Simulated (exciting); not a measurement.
Two BSE runs for the F K edge of BeF2, space group P3_121. Run A: exciting, all-electron LAPW+lo, LDA, exchange and screened direct term (singlet BSE), 3×3×3 shifted k points, 34 conduction bands, |G+q| up to 3 bohr⁻¹, full RPA screening with nempty = 64, Lorentzian half width 0.45 eV. Run B differs in one setting: k mesh, kernel cutoff, basis, band set, screening or width.

Energy from the Kohn–Sham onset, core level to the lowest empty state found on the meshes used; one zero for both, scaled to A's maximum:

| E (eV) | A | B |
| --- | --- | --- |
| -7.0 | 0.01 | 0.00 |
| -6.5 | 0.02 | 0.00 |
| -6.0 | 0.02 | 0.00 |
| -5.5 | 0.02 | 0.01 |
| -5.0 | 0.03 | 0.01 |
| -4.5 | 0.03 | 0.01 |
| -4.0 | 0.04 | 0.01 |
| -3.5 | 0.05 | 0.01 |
| -3.0 | 0.08 | 0.02 |
| -2.5 | 0.12 | 0.05 |
| -2.0 | 0.20 | 0.06 |
| -1.5 | 0.45 | 0.17 |
| -1.0 | 0.97 | 2.31 |
| -0.5 | 0.90 | 1.14 |
| 0.0 | 0.81 | 1.04 |
| 0.5 | 0.67 | 0.45 |
| 1.0 | 0.67 | 0.52 |
| 1.5 | 0.75 | 0.85 |
| 2.0 | 0.87 | 1.00 |
| 2.5 | 0.92 | 1.14 |
| 3.0 | 0.83 | 0.86 |
| 3.5 | 0.76 | 0.77 |
| 4.0 | 0.64 | 0.76 |
| 4.5 | 0.45 | 0.40 |
| 5.0 | 0.36 | 0.32 |
| 5.5 | 0.32 | 0.32 |
| 6.0 | 0.28 | 0.28 |
| 6.5 | 0.25 | 0.20 |
| 7.0 | 0.22 | 0.20 |
| 7.5 | 0.21 | 0.18 |
| 8.0 | 0.22 | 0.23 |
| 8.5 | 0.23 | 0.24 |
| 9.0 | 0.22 | 0.22 |
| 9.5 | 0.21 | 0.22 |
| 10.0 | 0.18 | 0.18 |
| 10.5 | 0.16 | 0.17 |
| 11.0 | 0.14 | 0.11 |
| 11.5 | 0.14 | 0.10 |
| 12.0 | 0.17 | 0.19 |
| 12.5 | 0.19 | 0.23 |
| 13.0 | 0.17 | 0.16 |
| 13.5 | 0.14 | 0.14 |
| 14.0 | 0.12 | 0.11 |
| 14.5 | 0.10 | 0.09 |
| 15.0 | 0.10 | 0.08 |
| 15.5 | 0.11 | 0.12 |
| 16.0 | 0.11 | 0.11 |
| 16.5 | 0.11 | 0.13 |
| 17.0 | 0.10 | 0.09 |
| 17.5 | 0.08 | 0.08 |
| 18.0 | 0.07 | 0.06 |

Q: Which is the likeliest?

The half width (eV) from 0.45 to 0.11. Against run A the r.m.s. difference is 34 %. The highest maximum lies at -1.0 eV (2.47), against -0.9 eV (1.00). Only the width of each line changes; the area stays. A table step wider than the lines misses their tops. Other settings could leave a like mark; this is the change that was made.

Wall times of the underlying runs (exciting, LDA, LAPW, BeF2, 9 atoms), on shared hosts:

| run | k-mesh | empty bands | hardware | wall time |
| --- | --- | --- | --- | --- |
| SCF | 4×4×3 | – | 4 MPI ranks of Intel Xeon at 2.50GHz (Skylake/Cascade Lake) | 3.5 min |
| core-level BSE | 3×3×3 | 34 | 4 MPI ranks of Intel Xeon at 2.50GHz (Skylake/Cascade Lake) | 24 min |
| core-level BSE, from stored matrix elements | 3×3×3 | 34 | 4 threads of Intel Xeon at 2.50GHz (Skylake/Cascade Lake) | 12 s |

Each time is that of one step. Some steps read the files of earlier runs, which need not all be listed here.

[Hosts, paths, dates, database ids (printed as entryN), source tags and the programs' standing remarks are cut or masked in the printed files.]
